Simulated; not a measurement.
# Charge state 0 of K_Cd in CdS (P6_3mc), part 2 of 2

One charge state (0) of a substitutional impurity in CdS (P6_3mc), run in a cell of 72 host atoms with 1 Cd taken out and 1 K put in.

Plane-wave PAW DFT, r2SCAN and PBEsol; relaxation and single points of a defect supercell.

So far: Starting point; Geometry, r2SCAN.

## (3) Levels and charges at this geometry

Level of this step: plane-wave PAW DFT, r2SCAN; single point of a neutral defect supercell on the structure relaxed with r2SCAN; PAW set soft_1.

Defect states can disperse in a cell of this size, so the energy is taken again at a 2×2×2 shifted mesh, on the relaxed structure. This run also reports how far each state near the gap is spread, and the spin density at the nuclei.

The sampling is now a 2×2×2 shifted mesh.

q0_M1.point/input.yaml reads:

```yaml
crystal:
  checkpoint: "../q0_M1.relax.run"
  host: checkpoint
basis:
  ecutwfc: 500
  xc_grid: 2
hamiltonian:
  xc: r2scan
  pseudopotentials: { kind: paw, paw: { folder: soft_1 } }
kpoints:
  mp_grid: { grid: [2, 2, 2], shift: [0.5, 0.5, 0.5] }
magnetization:
  spin_polarized: true
  initial_magnetization: 1
  spin_locking: { lock_magnetization: hard }
scf:
  occupations: { method: fermi_dirac, width: 0.01 }
  max_iter: 60
output:
  forces: true
  eigenvalues: true
  charged_corrections:
    epsilon: [6.29, 6.29, 6.38]
    static_epsilon: [9.82, 9.82, 10.49]
    defect_position: [0.444444, 0.555556, 0.500053]
  eigenstates: { localisation: true }
  populations: true
  efg: {}
checkpoint:
  read: "../q0_M1.relax.run"
  write: "../q0_M1.point.run"
  compress: false
  write_wavefunctions: false
  write_every: 100000
```

Started as:

```sh
> dft run input.yaml --threads 10 --pin off --max-ram 37683MiB --backend cuda --events-out ev --progress --plain --runs-dir out
```

Numbers of over 12 decimals in the logs are rounded to 6 here.

Log:

```text
[...]
crystal.checkpoint: the structure is that of <dir>, a `relax` run, at its step 7: its result, under r2scan at a charge of 0 e; 72 atoms read, 0 with a starting moment; crystal.structure_sha256 for this input is
Cd: output.efg is read without spin–orbit coupling, which moves field gradients at and beside such atoms by some per cent and up to a factor of two; PAW files take it under magnetization.noncollinear and magnetization.spin_orbit
[...]
GPU FFT provider: cuFFT
GPU libraries: cuBLAS 13.8.2, cuFFT 12.4.0, cuSOLVER 12.3.4
Crystal: 72 atoms, lattice volume = 1829.072 Å³
Basis set: ecut = 500 eV, 46549 PW (Γ), exchange–correlation on 192×192×200 points (8 copies of the dense FFT grid, shifted against one another)
Bands: 556, of which v1, the nominal top of the filled ones, is band 463 counted from 1 (462 counted from 0)
Symmetry: 1 space group operations
[...]
k-points: 4 of 8 (time reversal used)
[...]
Stability of the state it starts from, as read at its close in the collinear treatment: not read, because the mixer in use, unlike msr1, does not test its closes by its own steps (another_mixer); its run was given moments
Starting moments: Σ|m| = 1 μB on 72 of 72 sites; this step starts from the density that it was given
[...]
GPU buffer pool allocated for 921600 grid points (all kernels)
[...]
SCF iter  17: F=-323597.247970 eV  HF=-323597.247970 eV  |F-HF|=1.02e-8  |Δ(HF+E_count)|=   6.92e-8  Δρ=4.95e-7 (↑2.68e-7 ↓4.95e-7)  dr2=1.48e-8  dr2_τ=8.92e-11  dr2_m=6.98e-10  M=1.000 μB ∫|m|=1.159 μB  ethr=3.12e-12  ⟨swp⟩=3.0  Hψ=10625  notcnv=0
SCF 1 converged in 17 iterations: F = -323597.247970 eV  dr2 = 1.48e-8
[...]
this state was not tested for a lower state beside it, because the mixer in use, unlike msr1, does not test its closes by its own steps (another_mixer; see scf.mixing.algorithm and scf.lower_state_search)
SCF converged after 17 iterations
Magnetization: 1.0000 μB (463.0000 up, 462.0000 down)
Absolute magnetization: 1.1598 μB (∫|ρ↑−ρ↓|, with the PAW one-centre terms)
[...]
Per-site moments (μB) at R_I (Å): [(0.000439298, 1.045891), (0.000332551, 1.045041), (0.00985099, 1.043824), [... 69 left out ...]
Free energy (F): -323597.247970 eV
[...]
Internal energy: -323597.244649 eV  (E = F + TS)
E sigma→0 (E₀):  -323597.246310 eV
Entropy (-TS):   -0.003321 eV (-0.046 meV/atom)
Fermi energy:    6.257580 (↑ 7.339272, ↓ 6.257578) eV
[...]
--- Forces (eV/Å), atoms counted from 1 ---
  atom   1  Cd     0.00847598     0.01199183     0.02137600
  atom   2  Cd     0.02199849    -0.01192188     0.00903839
  [... 8 atoms left out ...]
  atom  11  S      0.00728742    -0.04433001    -0.00114376
  [... 1 atom left out ...]
  atom  13  Cd    -0.01664936     0.02126387     0.01081108
  [... 21 atoms left out ...]
  atom  35  S     -0.00047687     0.00348671    -0.06246010
  atom  36  S     -0.02512842     0.01369693    -0.03284099
  [... 1 atom left out ...]
  atom  38  K     -0.00456864     0.00347649     0.00956018
  [... 1 atom left out ...]
  atom  40  S      0.00054576    -0.00302921     0.00266291
  [... 2 atoms left out ...]
  atom  43  S      0.04686725     0.01564424    -0.00537107
  [... 1 atom left out ...]
  atom  45  Cd    -0.02925926     0.00484141     0.01037834
  atom  46  Cd     0.02164326     0.04574253    -0.00889019
  [... 23 atoms left out ...]
  atom  70  Cd     0.01543413    -0.03518372     0.01199613
  [... 2 atoms left out ...]
  max |Σ_I F_I| component: 2.04e-2 eV/Å
--- PAW observables at the nuclei: V_zz in 10²¹ V/m², potentials from the cell's mean, atoms counted from 1 ---
  [... 20 lines on atoms farther from the defect left out ...]
  atom  11  S  V_zz =    -5.461099   η = 0.0309   by run symmetry: allowed
            electrostatic potential = -1633.259454 V   contact ρ = 19867.401024 e/Å³   contact ρ_s (e/Å³): all electrons +0.264784, valence +0.233728
  [... 2 lines on atoms farther from the defect left out ...]
  atom  13  Cd V_zz =    -3.932678   η = 0.4099   by run symmetry: allowed
[...]
atom  35  S  V_zz =    -4.970505   η = 0.0824   by run symmetry: allowed
[...]
atom  36  S  V_zz =    -1.613050   η = 0.0494   by run symmetry: allowed
[...]
atom  38  K  V_zz =    -0.714314   η = 0.1030   by run symmetry: allowed
[...]
atom  40  S  V_zz =    -8.279969   η = 0.0141   by run symmetry: allowed
[...]
atom  43  S  V_zz =    -5.428297   η = 0.0312   by run symmetry: allowed
[...]
atom  45  Cd V_zz =    -3.917276   η = 0.4203   by run symmetry: allowed
[...]
atom  46  Cd V_zz =    -3.511494   η = 0.8883   by run symmetry: allowed
[...]
atom  70  Cd V_zz =    -3.248451   η = 0.1817   by run symmetry: allowed
[...]
--- Band table (eV; the first three rows and the last of 8) ---
[...]
[... further k-points left out ...]
--- Löwdin populations: 72 sites ---
  site symbol       q [e]    m [muB]
     0     Cd     18.6984    -0.0000
     1     Cd     18.6992    -0.0000
  [... 8 atoms left out ...]
    10      S      7.0719     0.1658
  [... 1 atom left out ...]
    12     Cd     18.7001     0.0001
  [... 21 atoms left out ...]
    34      S      7.0567     0.2133
    35      S      7.0890     0.0377
  [... 1 atom left out ...]
    37      K      8.3380     0.0005
  [... 1 atom left out ...]
    39      S      7.1203     0.0103
  [... 2 atoms left out ...]
    42      S      7.0715     0.1663
  [... 1 atom left out ...]
    44     Cd     18.7001     0.0001
    45     Cd     18.6922     0.0005
  [... 23 atoms left out ...]
    69     Cd     18.6936     0.0002
  [... 2 atoms left out ...]
  spilling = 0.007027 (of n_electrons = 925.000000)
```

Wall time 32 s (1 × NVIDIA H100 80GB HBM3 with 10 threads of AMD EPYC 7R13 (Zen 3), shared host); peak memory 6 GiB; 3.6 min of CPU time.

In the SCF lines HF is the Harris–Foulkes energy and dr2 the Hartree energy of the density residual, in eV; the loop may stop once dr2 is under the threshold and the program's other checks hold. Hψ counts applications of the Hamiltonian.

Under r2SCAN at a 2×2×2 shifted mesh the largest force component on this structure is 0.11 eV/Å, so it isn't at rest in these settings.

From eigenstates.tsv, first k-point; energies on the run's zero. The participation number counts the atoms that a state is spread over, of 72; bands count from 0.

```csv
spin,band,energy (eV),occupation,participation,largest share on,share
down,456,5.851,1.00,37.7,S35,0.07
down,457,5.872,1.00,36.6,S43,0.06
down,458,5.896,1.00,30.2,S43,0.11
down,459,5.971,1.00,18.6,S11,0.20
down,460,6.012,1.00,45.9,S11,0.04
down,461,6.100,1.00,17.6,S43,0.15
down,462,6.301,0.01,7.4,S35,0.30
down,463,8.980,0.00,70.6,Cd65,0.02
down,464,9.540,0.00,58.7,Cd22,0.03
down,465,9.584,0.00,57.9,Cd34,0.04
down,466,9.812,0.00,68.2,Cd1,0.02
up,457,5.830,1.00,42.6,S35,0.04
up,458,5.843,1.00,42.3,S43,0.06
up,459,5.898,1.00,26.8,S40,0.12
up,460,5.947,1.00,31.5,S35,0.10
up,461,6.029,1.00,28.9,S40,0.13
up,462,6.073,1.00,26.8,S35,0.11
up,463,8.969,0.00,70.6,Cd65,0.02
up,464,9.530,0.00,58.6,Cd22,0.03
up,465,9.571,0.00,57.9,Cd34,0.04
up,466,9.804,0.00,68.4,Cd1,0.02
up,467,10.095,0.00,61.2,Cd49,0.03
```

Löwdin populations of the atoms near the centre, and their excess over far atoms of the same element, which can also hold differences between inequivalent host sites (the log counts sites from 0):

```csv
atom,distance from the centre (Å),electrons,excess
K38,0.34,8.338,-
S40,2.66,7.120,0.013
S43,2.91,7.072,-0.036
S11,2.92,7.072,-0.035
S35,3.13,7.057,-0.050
S36,4.12,7.089,-0.018
Cd45,4.17,18.700,0.001
Cd13,4.17,18.700,0.001
```

The largest moments in the atoms' spheres: S35 0.14, S43 0.11, S11 0.11, S27 0.07, S59 0.07, S51 0.05 μB.

Contact couplings A = (2/3) μ0 ge μB gN μN ρs / (2S h), for each element's most abundant magnetic isotope:

```
atom  isotope  distance from the centre (Å)  contact spin density (e/Å³)  A (MHz)
Cd46    111Cd                          4.18                       -0.510     71.9
Cd14    111Cd                          4.19                       -0.505     71.3
Cd30    111Cd                          4.24                       -0.505     71.2
Cd62    111Cd                          4.24                       -0.503     71.0
Cd70    111Cd                          4.18                       -0.435     61.4
 Cd6    111Cd                          4.19                       -0.435     61.3
Cd33    111Cd                          4.32                       -0.348     49.1
Cd54    111Cd                          7.20                       -0.340     48.0
Cd41    111Cd                          4.24                       -0.335     47.3
 Cd9    111Cd                          4.24                       -0.334     47.2
```

## (4) Levels and charges at this geometry, PBEsol

PBEsol on the same structure is run to see how far the result rests on the functional, though not on the errors that semilocal functionals share; the sampling changes too, to one point at (¼, ¼, ¼), so differences hold both changes. This run also reports how far each state near the gap is spread, and the spin density at the nuclei.

The sampling is now one point at (¼, ¼, ¼).

q0_M1.pbesol/input.yaml reads:

```yaml
crystal:
  checkpoint: "../q0_M1.relax.run"
  host: checkpoint
basis:
  ecutwfc: 420
  xc_grid: 2
hamiltonian:
  xc: pbesol
  pseudopotentials: { kind: paw, paw: { folder: soft_1 }, xc_functional: pbe }
kpoints:
  mp_grid: { grid: [1, 1, 1], shift: [0.25, 0.25, 0.25] }
magnetization:
  spin_polarized: true
  initial_magnetization: 1
  spin_locking: { lock_magnetization: hard }
scf:
  occupations: { method: fermi_dirac, width: 0.01 }
  max_iter: 60
output:
  forces: true
  eigenvalues: true
  charged_corrections:
    epsilon: [6.29, 6.29, 6.38]
    static_epsilon: [9.82, 9.82, 10.49]
    defect_position: [0.444444, 0.555556, 0.500053]
  eigenstates: { localisation: true }
  populations: true
  efg: {}
checkpoint:
  write: "../q0_M1.pbesol.run"
  compress: false
  write_wavefunctions: false
  write_every: 100000
```

Log:

```text
[...]
GPU FFT provider: cuFFT
GPU libraries: cuBLAS 13.8.2, cuFFT 12.4.0, cuSOLVER 12.3.4
Crystal: 72 atoms, lattice volume = 1829.072 Å³
Basis set: ecut = 420 eV, 35769 PW (Γ), exchange–correlation on 180×180×192 points (8 copies of the dense FFT grid, shifted against one another)
Bands: 556, of which v1, the nominal top of the filled ones, is band 463 counted from 1 (462 counted from 0)
Symmetry: 1 space group operations
[...]
k-points: 1
[...]
Starting moments: Σ|m| = 1 μB on 1 of 72 sites
[...]
GPU buffer pool allocated for 777600 grid points (all kernels)
[...]
SCF iter  12: F=-319862.045410 eV  HF=-319862.045410 eV  |F-HF|=6.80e-8  |Δ(HF+E_count)|=   9.77e-7  Δρ=8.51e-7 (↑8.00e-7 ↓8.51e-7)  dr2=9.74e-8  dr2_m=2.69e-10  M=1.000 μB ∫|m|=1.105 μB  ethr=1.08e-11  ⟨swp⟩=12.0  Hψ=6115  notcnv=0
[...]
atom  70  Cd V_zz =    -3.197268   η = 0.2528   by run symmetry: allowed
[...]
--- Band table (eV) ---
[...]
--- Löwdin populations: 72 sites ---
  site symbol       q [e]    m [muB]
     0     Cd     18.7475     0.0000
     1     Cd     18.7482     0.0000
  [... 8 atoms left out ...]
    10      S      7.0244     0.1481
  [... 1 atom left out ...]
    12     Cd     18.7496     0.0001
  [... 21 atoms left out ...]
    34      S      6.9744     0.2549
    35      S      7.0192     0.0393
  [... 1 atom left out ...]
    37      K      8.3519     0.0022
  [... 1 atom left out ...]
    39      S      7.0561     0.0072
  [... 2 atoms left out ...]
    42      S      7.0236     0.1492
  [... 1 atom left out ...]
    44     Cd     18.7495     0.0002
    45     Cd     18.7396     0.0018
  [... 23 atoms left out ...]
    69     Cd     18.7413     0.0010
  [... 2 atoms left out ...]
  spilling = 0.007778 (of n_electrons = 925.000000)
[key lines of the parts left out:]
SCF converged after 12 iterations
Magnetization: 1.0000 μB (463.0000 up, 462.0000 down)
Free energy (F): -319862.045410 eV
Fermi energy:    6.299431 (↑ 7.409725, ↓ 6.298262) eV
```

Wall time 9.8 s (1 × NVIDIA H100 80GB HBM3 with 10 threads); peak memory 2.1 GiB; 61 s of CPU time.

Under PBEsol at one point at (¼, ¼, ¼) the largest force component on this structure is 0.07 eV/Å.

Under PBEsol at one point at (¼, ¼, ¼), the highest filled state is spin down, spread over 21 of 72 atoms, and the lowest empty one, 0.14 eV above it, is spin down, spread over 10 of 72 atoms.

The largest moments in the atoms' spheres: S35 0.17, S43 0.10, S11 0.10, S27 0.08, S59 0.07, S51 0.03 μB.

Isotropic hyperfine couplings from the contact spin densities (Fermi contact term with core polarisation, no dipolar part), the largest:

```csv
atom,isotope,distance from the centre (Å),contact spin density (e/Å³),A (MHz)
Cd30,111Cd,4.24,-0.417,58.8
Cd62,111Cd,4.24,-0.413,58.3
Cd46,111Cd,4.18,-0.337,47.5
Cd14,111Cd,4.19,-0.328,46.3
Cd33,111Cd,4.32,-0.302,42.6
```

From the caveats of place-levels on the r2SCAN run of this state at a 2×2×2 shifted mesh, each cut to its opening words:

- charge 0 (1 μB): its displacements don't fall off away from the defect: farther atoms stand 0.035 Å off the host's places
- charge 0 (1 μB): flagged: stability check not made

## (5) Results

```yaml
charge: 0
total_moment: 1.00 μB, locked in the input
energy_gained_in_the_first_finished_relaxation_of_this_state_as_set_up: 1.93 eV, from the randomly displaced start
largest_displacement_from_the_ideal_sites_r2scan: 0.58 Å
neighbours_of_k38_r2scan: S 2.90, S 2.91, S 2.91, S 2.96, S 3.82, Cd 3.99, Cd 4.04, Cd 4.05 Å
move_of_k38_off_its_site: 0.33 Å
states_at_the_filling_edge_r2scan_2x2x2_shifted_mesh: filled in part
largest_moment_in_an_atom_s_sphere_r2scan_2x2x2_shifted_mesh: 0.14 μB on S35
highest_filled_state_at_the_first_k_point_pbesol_one_point_at: spin down, spread over 21 of 72 atoms
lowest_empty_state_at_the_first_k_point_pbesol_one_point_at: 0.14 eV above it, spin down, spread over 10 of 72 atoms
largest_moment_in_an_atom_s_sphere_pbesol_one_point_at: 0.17 μB on S35
largest_contact_hyperfine_coupling_pbesol_one_point_at: 59 MHz (111Cd, Cd30)
```

In words: At charge 0 the cell relaxes by 1.93 eV from its start (a figure that depends in part on that start) in its first finished relaxation; after the last one (r2SCAN) atoms stand up to 0.58 Å from the ideal sites; at the first k-point (PBEsol, one point at (¼, ¼, ¼)) the highest filled state is spread over 21 of 72 atoms and the lowest empty one lies 0.14 eV above it. place-levels (r2SCAN) holds charge 0 at 1 μB, and puts (+1/0) at 0.00 eV (with band filling) and (0/−1) at 0.19 eV above the valence top, with a gap of 1.63 eV. The energy fell by 1.933 eV from the randomly displaced start; against the sites as typed, S35 ends farthest off, by 0.58 Å, once the mean shift is taken out. Under r2SCAN at a 2×2×2 shifted mesh the largest force component on this structure is 0.11 eV/Å, so it isn't at rest in these settings. Under r2SCAN at a 2×2×2 shifted mesh, some levels at the filling edge are filled in part, under a smearing of 0.01 eV. What this leaves open (r2SCAN results): r2SCAN makes the gap too small and tends to spread out bound carriers; spin–orbit coupling, which can matter with heavy atoms, is left out; force components of up to 0.11 eV/Å remain in a run at the final settings.

[Logs are printed without paths, hosts, clocks, repeated set-up lines and the standing remarks that a program may print on its own settings, such as how far it seeks lower states.]

[Hosts, paths, dates, database ids (printed as entryN), source tags and the programs' standing remarks are cut or masked in the printed files.]

[A defect's name tells the site on which it was built; relaxed atoms can leave that site.]

[For some hosts the program warned that the k-mesh of the response run may be too coarse for force constants and the static dielectric constant; such warnings are not shown here.]
